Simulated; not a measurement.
# How many bands does the GW gap of Sr2GaSbO6 (I4/m) need?

Aim: see how the G0W0 gap of Sr2GaSbO6 (I4/m) on LDA moves with empty bands and screening cutoff, and what each rung costs.

Calculated with an electronic-structure code; G0W0 on LDA, plane waves, PAW; PAW set soft_1.

This is a report of a sequence of runs, with most program output left out.

## 1. The starting structure

The structure is tetragonal, space group I4/m (No. 87). Conventional cell: a = 5.595 Å, b = 5.595 Å, c = 8.106 Å, α = 90.00°, β = 90.00°, γ = 90.00°. Nearest to Sr lie 12 O at 2.61 to 3.07 Å. Nearest to Ga lie 6 O at 2.00 to 2.04 Å. Nearest to Sb lie 6 O at 2.01 Å. Nearest to O lie 1 Ga at 2.00 Å and 1 Sb at 2.01 Å and 4 Sr at 2.61 to 3.07 Å. Nearest to O lie 1 Sb at 2.01 Å and 1 Ga at 2.04 Å and 4 Sr at 2.80 Å. Farther neighbours and most contacts between anions are not listed.

The cell and positions are those that the Materials Project relaxed with its own functionals (PBE, PBE+U or r2SCAN), kept fixed. Spin-orbit coupling is left out unless a step names it.

## 2. 95 empty bands, screening to 48 eV

G0W0 replaces the xc potential by the self-energy, built once from these orbitals. Only a window of levels is corrected, while the sums run over the empty bands that the input names. This step takes PAW set soft_1 files.

Contents of input.yaml:

```yaml
crystal:
  lattice:
    - [-2.797294, 2.797294, 4.052986]
    - [2.797294, -2.797294, 4.052986]
    - [2.797294, 2.797294, -4.052986]
  atoms:
    - { symbol: Sr, position: [0.75, 0.25, 0.5] }
    - { symbol: Sr, position: [0.25, 0.75, 0.5] }
    - { symbol: Ga, position: [0.0, 0.0, 0.0] }
    - { symbol: Sb, position: [0.5, 0.5, 0.0] }
    - { symbol: O, position: [0.791948, 0.708613, 0.500561] }
    - { symbol: O, position: [0.291387, 0.791948, 0.083335] }
    - { symbol: O, position: [0.708613, 0.208052, 0.916665] }
    - { symbol: O, position: [0.208052, 0.291387, 0.499439] }
    - { symbol: O, position: [0.747908, 0.747908, 0.0] }
    - { symbol: O, position: [0.252092, 0.252092, 0.0] }
kpoints:
  mp_grid: { grid: [4, 4, 4] }
hamiltonian:
  xc: lda
  pseudopotentials: { kind: paw, paw: { folder: soft_1 }, xc_functional: pbe }
scf:
  occupations: { method: fixed }
gw:
  n_empty_bands: 95
  ecut_chi: 48
  qp_bands: [v3, c3]
  qp_kpoints: band_edges
  screening: { model: contour_deformation }
```

The run is started by

```console
> dft run input.yaml --threads 2 --pin off --max-ram 92160MiB --backend cuda --events-out ev --progress --plain --runs-dir out --devices 1 --max-vram 13GiB
```

Wall time 19 s (1 × NVIDIA H100 80GB HBM3 (shared by 6 runs) with 2 threads of AMD EPYC 7R13 (Zen 3), shared host); peak memory 1.2 GiB.

This step gave:

```yaml
bands_summed: 137
rpa_eps_infinity_on_this_mesh_eigenvalues: 4.730, 4.748, 4.748
plane_waves_in_the_screening_matrix: 105
q_points_in_the_mesh: 64
g0w0_gap_on_the_mesh: 2.804 eV
k_of_the_valence_top: 0, 0, 0
k_of_the_conduction_bottom: 0, 0, 0
starting_gap_on_the_mesh: 1.208 eV
z_at_the_valence_top: 0.7535
z_at_the_conduction_bottom: 0.8046
least_direct_g0w0_gap_on_the_computed_points: 2.804 eV
```

The gap on the mesh goes from 1.21 eV to 2.80 eV, a correction of +1.60 eV. Between the two edge states, bare exchange in place of the xc potential would open the gap by 8.58 eV, and correlation takes back 6.99 eV.

## 3. 270 empty bands, screening to 96 eV

Another rung: the empty bands reach about as high as the screening cutoff, so the two stay in balance.

input.yaml, as its differences from that of step 2:

```diff
@@ -24,4 +24,4 @@
 gw:
-  n_empty_bands: 95
-  ecut_chi: 48
+  n_empty_bands: 270
+  ecut_chi: 96
   qp_bands: [v3, c3]
```

Run time: 41 s. Hardware: 1 × NVIDIA H100 80GB HBM3 (shared by 6 runs) with 2 threads; peak memory 1.5 GiB.

This step gave:

| Property | Result |
| --- | --- |
| bands summed | 312 |
| RPA ε∞ on this mesh (eigenvalues) | 4.706, 4.718, 4.718 |
| plane waves in the screening matrix | 275 |
| q-points in the mesh | 64 |
| G0W0 gap on the mesh | 2.703 eV |
| k of the valence top | -0.5, -0.5, -0.5 |
| k of the conduction bottom | 0, 0, 0 |
| starting gap on the mesh | 1.208 eV |
| Z at the valence top | 0.7432 |
| Z at the conduction bottom | 0.7958 |
| least direct G0W0 gap on the computed points | 2.707 eV |

Against the run with 4×4×4 mesh, 95 empty bands, screening to 48 eV, PAW set soft_1 files, the gap moves by −0.10 eV.

## 4. 582 empty bands, screening to 160 eV

input.yaml, as its differences from that of step 3:

```diff
@@ -24,4 +24,4 @@
 gw:
-  n_empty_bands: 270
-  ecut_chi: 96
+  n_empty_bands: 582
+  ecut_chi: 160.0
   qp_bands: [v3, c3]
```

Elapsed: 44 s, on 1 × NVIDIA H100 80GB HBM3 (shared by 6 runs) with 2 threads; peak memory 2.6 GiB.

This step gave:

```yaml
bands_summed: 624
rpa_eps_infinity_on_this_mesh_eigenvalues: 4.664, 4.676, 4.676
plane_waves_in_the_screening_matrix: 577
g0w0_gap_on_the_mesh: 2.712 eV
k_of_the_valence_top: -0.5, -0.5, -0.5
k_of_the_conduction_bottom: 0, 0, 0
starting_gap_on_the_mesh: 1.208 eV
least_direct_g0w0_gap_on_the_computed_points: 2.716 eV
```

Against the run with 4×4×4 mesh, 270 empty bands, screening to 96 eV, PAW set soft_1 files, the gap moves by +0.009 eV.

## 5. Changing the k mesh: 2×2×2 mesh, 270 empty bands, screening to 96 eV, PAW set soft_1 files

A second mesh at equal bands and cutoff isolates the sampling error. Bands and cutoff differ from the step before, so it is read against an earlier run that matches them.

input.yaml, as its differences from that of step 4:

```diff
@@ -17,3 +17,3 @@
 kpoints:
-  mp_grid: { grid: [4, 4, 4] }
+  mp_grid: { grid: [2, 2, 2] }
 hamiltonian:
@@ -24,4 +24,4 @@
 gw:
-  n_empty_bands: 582
-  ecut_chi: 160.0
+  n_empty_bands: 270
+  ecut_chi: 96
   qp_bands: [v3, c3]
```

The job ended after 15 s (1 × NVIDIA H100 80GB HBM3 (shared by 6 runs) with 2 threads; peak memory 1.2 GiB; 9.7 s of CPU time).

This step gave:

| Quantity | Value |
| --- | --- |
| bands summed | 312 |
| RPA ε∞ on this mesh (eigenvalues) | 6.392, 6.441, 6.441 |
| plane waves in the screening matrix | 275 |
| G0W0 gap on the mesh | 2.505 eV |
| k of the valence top | -0.5, -0.5, -0.5 |
| k of the conduction bottom | 0, 0, 0 |
| starting gap on the mesh | 1.174 eV |
| least direct G0W0 gap on the computed points | 2.527 eV |

Against the run with 4×4×4 mesh, 270 empty bands, screening to 96 eV, PAW set soft_1 files, the gap moves by −0.20 eV, while the start moved by −0.03 eV.

## 6. Changing the frequency model: 4×4×4 mesh, 270 empty bands, screening to 96 eV, plasmon pole, PAW set soft_1 files

A plasmon pole stands in for the full frequency dependence of the screening; this run shows what that costs in accuracy.

input.yaml, as its differences from that of step 5:

```diff
@@ -17,3 +17,3 @@
 kpoints:
-  mp_grid: { grid: [2, 2, 2] }
+  mp_grid: { grid: [4, 4, 4] }
 hamiltonian:
@@ -28,2 +28,2 @@
   qp_kpoints: band_edges
-  screening: { model: contour_deformation }
+  screening: { model: godby_needs }
```

It took 57 s on 1 × NVIDIA H100 80GB HBM3 (shared by 6 runs) with 2 threads; peak memory 1.9 GiB.

Numbers from this step:

* bands summed: 312
* plasmon-pole fit frequency: 30.22 eV
* RPA ε∞ on this mesh (eigenvalues): 4.706, 4.718, 4.718
* plane waves in the screening matrix: 275
* G0W0 gap on the mesh: 2.754 eV
* k of the valence top: -0.5, -0.5, -0.5
* k of the conduction bottom: 0, 0, 0
* starting gap on the mesh: 1.208 eV
* least direct G0W0 gap on the computed points: 2.759 eV

Against the run with 4×4×4 mesh, 270 empty bands, screening to 96 eV, PAW set soft_1 files, the gap moves by +0.05 eV.

## 7. Changing the files: 4×4×4 mesh, 270 empty bands, screening to 96 eV, hard PAW files

Other atomic data (hard PAW) test the pseudisation: the cutoff goes from 420 to 1020 eV and the valence electrons from 84 to 98, which opens shells that were frozen.

This step: G0W0 on LDA, plane waves, PAW.

input.yaml, as its differences from that of step 6:

```diff
@@ -20,3 +20,3 @@
   xc: lda
-  pseudopotentials: { kind: paw, paw: { folder: soft_1 }, xc_functional: pbe }
+  pseudopotentials: { kind: paw, source: dft }
 scf:
@@ -28,2 +28,2 @@
   qp_kpoints: band_edges
-  screening: { model: godby_needs }
+  screening: { model: contour_deformation }
```

It took 56 s on 1 × NVIDIA H100 80GB HBM3 (shared by 6 runs) with 2 threads; peak memory 2.2 GiB; 84 s of CPU time.

This step gave:

- bands summed: 319
- RPA ε∞ on this mesh (eigenvalues): 4.713, 4.726, 4.726
- plane waves in the screening matrix: 275
- G0W0 gap on the mesh: 2.700 eV
- k of the valence top: -0.5, -0.5, -0.5
- k of the conduction bottom: 0, 0, 0
- starting gap on the mesh: 1.201 eV
- least direct G0W0 gap on the computed points: 2.706 eV

Against the run with 4×4×4 mesh, 270 empty bands, screening to 96 eV, PAW set soft_1 files, the gap moves by −0.003 eV.

## 8. Convergence and cost

Times are wall times on 1 × NVIDIA H100 80GB HBM3 (shared by 6 runs) with 2 threads of AMD EPYC 7R13 (Zen 3), shared host, good to a factor of about two.

```tsv
mesh	files	frequency	bands summed	cutoff (eV)	start (eV)	G0W0 (eV)	time	host memory (GiB)
4×4×4	PAW set soft_1	contour deformation	137	48	1.208	2.804	19 s	1.2
4×4×4	PAW set soft_1	contour deformation	312	96	1.208	2.703	41 s	1.5
4×4×4	PAW set soft_1	contour deformation	624	160	1.208	2.712	44 s	2.6
2×2×2	PAW set soft_1	contour deformation	312	96	1.174	2.505	15 s	1.2
4×4×4	PAW set soft_1	plasmon pole	312	96	1.208	2.754	57 s	1.9
4×4×4	hard PAW	contour deformation	319	96	1.201	2.700	56 s	2.2
```

How the two edges are built up, in eV (the quasiparticle level is the starting level plus Σx plus Σc less Vxc):

```tsv
run	edge	start	Σx	Σc	Vxc	Z	QP
137 bands	valence top	8.94	-26.26	5.16	-20.85	0.75	8.70
137 bands	conduction bottom	10.15	-16.84	-1.82	-20.02	0.80	11.50
312 bands	valence top	8.90	-26.35	4.88	-21.07	0.74	8.50
312 bands	conduction bottom	10.15	-16.84	-2.12	-20.02	0.80	11.20
624 bands	valence top	8.90	-26.35	4.64	-21.07	0.74	8.25
624 bands	conduction bottom	10.15	-16.84	-2.36	-20.02	0.79	10.97
```

 Where G0W0 reorders the edges (312 bands and 624 bands), the two states listed lie further apart at the start than the starting gap.

## 9. What came out

| Item | Value |
| --- | --- |
| 137 bands, 48 eV | 2.804 eV |
| 312 bands, 96 eV | 2.703 eV |
| 624 bands, 160 eV | 2.712 eV |
| mesh and start | 4×4×4, LDA |

What this shows: From 137 to 624 bands the gap moves by −0.09 eV while the time grows 2.4-fold. The gap turns back along the series, so no limit is drawn from it. On the 2×2×2 mesh in place of 4×4×4 the gap differs by −0.20 eV, of which −0.03 eV is already in the start. The plasmon-pole model gives +0.05 eV against contour deformation, 3 % of the correction, and saved no time in this program. Hard PAW files move the gap by −0.003 eV at equal bands and cutoff, −0.01 eV of it in the start. The many-body steps are scalar-relativistic: spin-orbit coupling is not in them.

[Paths, hosts, dates, memory and timing lines, banners, echoed tables and standing remarks are left out of the program output.]

[Logs are printed without paths, hosts, clocks, repeated set-up lines and the standing remarks that a program may print on its own settings, such as how far it seeks lower states.]

[Runs of the session that timed out or met a known fault of the program may be left out.]

[Cells called generated may have been cut or substituted from an entry of the Crystallography Open Database or the Materials Project.]

[Hosts, paths, dates, database ids (printed as entryN), source tags and the programs' standing remarks are cut or masked in the printed files.]
